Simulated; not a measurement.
# YF3 (Pnma): V_Y, q = 0, part 3 of 3

Aim: the structure, spin and electronic states of V_Y in YF3 (Pnma) with charge 0. The model is a cell of 64 host atoms with 1 Y taken out.

Plane-wave PAW DFT, PBEsol; relaxation and single points of a defect supercell.

So far. Step 2 (Geometry, PBEsol): After 100 cycles the residual stands at 0.022, against 0.075 at cycle 51 and a least value of 0.0022. The cap of 100 cycles in the input ended the loop.

## Step 4: Levels and charges at this geometry

Level of this step: plane-wave PAW DFT, PBEsol; single point of a neutral defect supercell on the structure relaxed with PBEsol.

The relaxed structure is kept and the sampling changed to a 2×2×2 shifted mesh. This run also reports how far each state near the gap is spread, and the spin density at the nuclei.

The sampling is now a 2×2×2 shifted mesh.

The input, q0_M3.point/input.yaml:

```yaml
crystal:
  checkpoint: "../q0_M3.relax_smeared.run"
  host: checkpoint
basis:
  ecutwfc: 420
  xc_grid: 2
hamiltonian:
  xc: pbesol
kpoints:
  mp_grid: { grid: [2, 2, 2], shift: [0.5, 0.5, 0.5] }
magnetization:
  spin_polarized: true
  initial_magnetization: 3
  spin_locking: { lock_magnetization: hard }
scf:
  occupations: { method: fermi_dirac, width: 0.01 }
  max_iter: 100
output:
  forces: true
  eigenvalues: true
  charged_corrections:
    epsilon: [2.82, 2.74, 2.68]
    static_epsilon: [10.04, 9.91, 15.72]
    defect_position: [0.559549, 0.690451, 0.719327]
  eigenstates: { localisation: true }
  populations: true
  efg: {}
checkpoint:
  read: "../q0_M3.relax_smeared.run"
  write: "../q0_M3.point.run"
  compress: false
  write_wavefunctions: false
  write_every: 100000
```

The run is started by

```sh
dft run input.yaml --threads 8 --pin off --max-ram 14131MiB --backend cpu --events-out ev --progress --plain --runs-dir out
```

Numbers of over 12 decimals in the logs are rounded to 6 here.

Output:

```text
[...]
crystal.checkpoint: the structure is that of <dir>, a `relax` run, at its step 12: its result, under pbesol at a charge of 0 e; 63 atoms read, 0 with a starting moment; crystal.structure_sha256 for this input is
Y: output.efg is read without spin–orbit coupling, which moves field gradients at and beside such atoms by some per cent and up to a factor of two; PAW files take it under magnetization.noncollinear and magnetization.spin_orbit
[...]
Crystal: 63 atoms, lattice volume = 756.720 Å³
Basis set: ecut = 420 eV, 14795 PW (Γ), exchange–correlation on 128×128×120 points (8 copies of the dense FFT grid, shifted against one another)
Bands: 315, of which v1, the nominal top of the filled ones, is band 251 counted from 1 (250 counted from 0)
Symmetry: 1 space group operations
[...]
k-points: 4 of 8 (time reversal used)
[...]
Starting moments: Σ|m| = 3 μB on 63 of 63 sites; this step starts from the density that it was given
[...]
SCF iter   1: F=—  HF=-95459.412024 eV  |F-HF|=—  |Δ(HF+E_count)|=         —  Δρ=1.44e-3 (↑1.08e-5 ↓1.44e-3)  dr2=9.66e-3  dr2_m=3.62e-3  M=3.000 μB ∫|m|=3.227 μB  β_m=0.30  ethr=2.01e-6  ⟨swp⟩=4.0  Hψ=15711  notcnv=0
[...]
spin=Collinear: Kerker preconditioning applied to the charge; magnetization (m = ρ↑ − ρ↓) channel mixes plain (no charge-response kernel on spin).
SCF iter   2: F=—  HF=-95459.412861 eV  |F-HF|=—  |Δ(HF+E_count)|=   8.38e-4  Δρ=2.48e-3 (↑1.50e-4 ↓2.48e-3)  dr2=4.18e-2  dr2_m=1.00e-2  M=3.000 μB ∫|m|=3.228 μB  β_m=0.15  ethr=1.93e-6  ⟨swp⟩=2.0  Hψ=2780  notcnv=0  recentre
[...]
SCF iter  20: F=-95459.413130 eV  HF=-95459.413130 eV  |F-HF|=2.04e-8  |Δ(HF+E_count)|=   2.05e-9  Δρ=1.49e-6 (↑4.77e-7 ↓1.49e-6)  dr2=3.26e-8  dr2_m=3.88e-9  M=3.000 μB ∫|m|=3.227 μB  ethr=2.00e-11  ⟨swp⟩=2.8  Hψ=5644  notcnv=0
SCF 1 converged in 20 iterations: F = -95459.413130 eV  dr2 = 3.26e-8
[...]
SCF converged after 20 iterations
Stability checked in part: among states of this total moment the steps that led to this state did not find it unstable. No probe was made; neither looks for a lower state of another moment (fixed_total_moment; see scf.lower_state_search)
Magnetization: 3.0000 μB (252.0000 up, 249.0000 down)
Absolute magnetization: 3.2286 μB (∫|ρ↑−ρ↓|, with the PAW one-centre terms)
[...]
Per-site moments (μB) at R_I (Å): [(-0.00185362, 0.931599), (-0.00185109, 0.931918), (-7.200860208738382e-5, 0.937669), [... 60 left out ...]
Free energy (F): -95459.413130 eV
[...]
Internal energy: -95459.402205 eV  (E = F + TS)
E sigma→0 (E₀):  -95459.407668 eV
Entropy (-TS):   -0.010925 eV (-0.173 meV/atom)
Fermi energy:    5.072471 (↑ 8.859881, ↓ 5.072471) eV
[...]
--- Forces (eV/Å), atoms counted from 1 ---
  atom   1  Y     -0.01932476     0.00697137    -0.00338257
  atom   2  Y      0.01036521     0.00180660     0.00997755
  [... 19 atoms left out ...]
  atom  22  F      0.00342249     0.00136429    -0.00086802
  [... 15 atoms left out ...]
  atom  38  Y      0.00187373    -0.00823702    -0.00285289
  [... 2 atoms left out ...]
  atom  41  F      0.00430599    -0.01567500    -0.01021700
  [... 2 atoms left out ...]
  atom  44  F     -0.00582583     0.00433036    -0.00073499
  [... 1 atom left out ...]
  atom  46  F     -0.00260322     0.00003786    -0.00145956
  [... 1 atom left out ...]
  atom  48  F      0.00038100    -0.00337798     0.00275501
  [... 4 atoms left out ...]
  atom  53  F     -0.00904026     0.01370898     0.00877167
  [... 3 atoms left out ...]
  atom  57  F     -0.00023716    -0.00894006    -0.00257816
  [... 3 atoms left out ...]
  atom  61  F     -0.00352207     0.00125590    -0.01901571
  [... 1 atom left out ...]
  atom  63  F      0.02182817     0.01141237     0.01299686
  max |Σ_I F_I| component: 3.14e-5 eV/Å
--- PAW observables at the nuclei: V_zz in 10²¹ V/m², potentials from the cell's mean, atoms counted from 1 ---
  [... 42 lines on atoms farther from the defect left out ...]
  atom  22  F  V_zz =    -5.382067   η = 0.7193   by run symmetry: allowed
            electrostatic potential = -739.556621 V   contact ρ = 3109.985411 e/Å³   contact ρ_s (e/Å³): all electrons +0.027632, valence +0.236623
  [... 30 lines on atoms farther from the defect left out ...]
  atom  38  Y  V_zz =    -8.295708   η = 0.1596   by run symmetry: allowed
[...]
atom  41  F  V_zz =    -4.705808   η = 0.4240   by run symmetry: allowed
[...]
atom  44  F  V_zz =   +22.773918   η = 0.2327   by run symmetry: allowed
[...]
atom  46  F  V_zz =   +20.743124   η = 0.2223   by run symmetry: allowed
[...]
atom  48  F  V_zz =    +5.692488   η = 0.1273   by run symmetry: allowed
[...]
atom  53  F  V_zz =    +4.639622   η = 0.7150   by run symmetry: allowed
[...]
atom  57  F  V_zz =    -4.928325   η = 0.5350   by run symmetry: allowed
[...]
atom  61  F  V_zz =   +22.789991   η = 0.2334   by run symmetry: allowed
[...]
atom  63  F  V_zz =   +20.747124   η = 0.2096   by run symmetry: allowed
[...]
--- Band table (eV; the first three rows and the last of 8) ---
[...]
[... further k-points left out ...]
--- Löwdin populations: 63 sites ---
  site symbol       q [e]    m [muB]
     0      Y      9.6357    -0.0079
     1      Y      9.6357    -0.0079
  [... 19 atoms left out ...]
    21      F      7.3680     0.1234
  [... 15 atoms left out ...]
    37      Y      9.6231    -0.0080
  [... 2 atoms left out ...]
    40      F      7.3566     0.1454
  [... 2 atoms left out ...]
    43      F      7.2175     0.4727
  [... 1 atom left out ...]
    45      F      7.2391     0.4235
  [... 1 atom left out ...]
    47      F      7.4073     0.0060
  [... 4 atoms left out ...]
    52      F      7.3649     0.1904
  [... 3 atoms left out ...]
    56      F      7.3556     0.1431
  [... 3 atoms left out ...]
    60      F      7.2176     0.4725
  [... 1 atom left out ...]
    62      F      7.2397     0.4258
  spilling = 0.002606 (of n_electrons = 501.000000)
```

Wall time 2.1 min (8 threads of Arm Neoverse V1, shared host); peak memory 7.8 GiB; 16 min of CPU time.

Under PBEsol at a 2×2×2 shifted mesh the largest force component on this structure is 0.03 eV/Å.

States next to the filling edge at the first k-point, on the run's own zero (eigenstates.tsv). The participation number counts the atoms that a state is spread over, of 63; bands count from 0.

```csv
spin,band,energy (eV),occupation,participation,largest share on,share
down,243,4.866,1.00,21.2,F18,0.13
down,244,4.889,1.00,24.4,F53,0.10
down,245,4.924,1.00,14.3,F48,0.19
down,246,4.936,1.00,12.5,F53,0.20
down,247,5.034,0.98,8.0,F41,0.25
down,248,5.052,0.89,8.6,F53,0.20
down,249,5.090,0.14,10.1,F53,0.18
down,250,5.553,0.00,4.2,F44,0.35
down,251,5.574,0.00,4.0,F61,0.36
down,252,12.824,0.00,6.9,Y7,0.36
down,253,12.918,0.00,19.5,Y1,0.13
up,246,4.806,1.00,20.9,F54,0.13
up,247,4.820,1.00,24.5,F41,0.09
up,248,4.847,1.00,22.0,F48,0.10
up,249,4.854,1.00,19.2,F48,0.10
up,250,4.885,1.00,20.6,F41,0.11
up,251,4.903,1.00,15.4,F21,0.14
up,252,12.818,0.00,7.0,Y7,0.36
up,253,12.912,0.00,19.4,Y1,0.13
up,254,13.019,0.00,18.4,Y2,0.15
up,255,13.045,0.00,25.0,Y6,0.10
up,256,13.111,0.00,23.4,Y34,0.11
```

Valence electrons by atom (Löwdin), nearest atoms first, with the excess over far atoms of the same element, which can also hold differences between inequivalent host sites (the log counts sites from 0):

```
atom  distance from the centre (Å)  electrons  excess
 F44                          2.15      7.217  -0.204
 F61                          2.15      7.218  -0.204
 F63                          2.20      7.240  -0.182
 F46                          2.21      7.239  -0.182
 F41                          2.42      7.357  -0.065
 F57                          2.44      7.356  -0.066
 F53                          2.47      7.365  -0.056
 F48                          2.54      7.407  -0.014
```

The largest moments in the atoms' spheres: F44 0.45, F61 0.45, F63 0.41, F46 0.40, F53 0.18, F41 0.14 μB.

Contact couplings A = (2/3) μ0 ge μB gN μN ρs / (2S h), for each element's most abundant magnetic isotope:

```csv
atom,isotope,distance from the centre (Å),contact spin density (e/Å³),A (MHz)
F63,19F,2.20,0.529,110.0
F46,19F,2.21,0.519,107.8
F61,19F,2.15,0.476,98.8
F44,19F,2.15,0.469,97.5
F20,19F,4.33,0.0360,7.5
F19,19F,4.34,0.0348,7.2
F53,19F,2.47,0.0318,6.6
F26,19F,4.72,0.0308,6.4
F17,19F,3.80,0.0306,6.4
F41,19F,2.42,0.0295,6.1
```

## Step 5: What came out

* charge: 0
* total moment: 3.00 μB, locked in the input
* energy gained in the first finished relaxation of this state as set up: 1.16 eV, from the randomly displaced start
* largest displacement from the ideal sites: 0.52 Å
* atoms nearest to the centre: F 2.15, F 2.15, F 2.20, F 2.21, F 2.42, F 2.44, F 2.47 Å
* states at the filling edge: filled in part
* largest moment in an atom's sphere: 0.45 μB on F44; 2 others come within a tenth of that

At charge 0 the cell relaxes by 1.16 eV from its start (a figure that depends in part on that start) in its first finished relaxation; after the last one (PBEsol) atoms stand up to 0.52 Å from the ideal sites. place-levels (PBEsol) holds charge 0 at 3 μB (lowest) and 1 μB (0.01 eV over the lowest), and puts (+1/0) at -0.01 eV (with band filling) and (0/−1) at 0.41 eV above the valence top, with a gap of 7.89 eV. The energy fell by 1.161 eV from the randomly displaced start; against the sites as typed, F17 ends farthest off, by 0.52 Å, once the mean shift is taken out. Under PBEsol at a 2×2×2 shifted mesh, some levels at the filling edge are filled in part, under a smearing of 0.01 eV. Fixed occupations did not converge here, and a width of 0.01 eV did. What this leaves open: the images are only 8.7 Å apart; PBEsol makes the gap too small and tends to spread out bound carriers.

[Logs are printed without paths, hosts, clocks, repeated set-up lines and the standing remarks that a program may print on its own settings, such as how far it seeks lower states.]

[Hosts, paths, dates, database ids (printed as entryN), source tags and the programs' standing remarks are cut or masked in the printed files.]

[A defect's name tells the site on which it was built; relaxed atoms can leave that site.]

[For some hosts the program warned that the k-mesh of the response run may be too coarse for force constants and the static dielectric constant; such warnings are not shown here.]
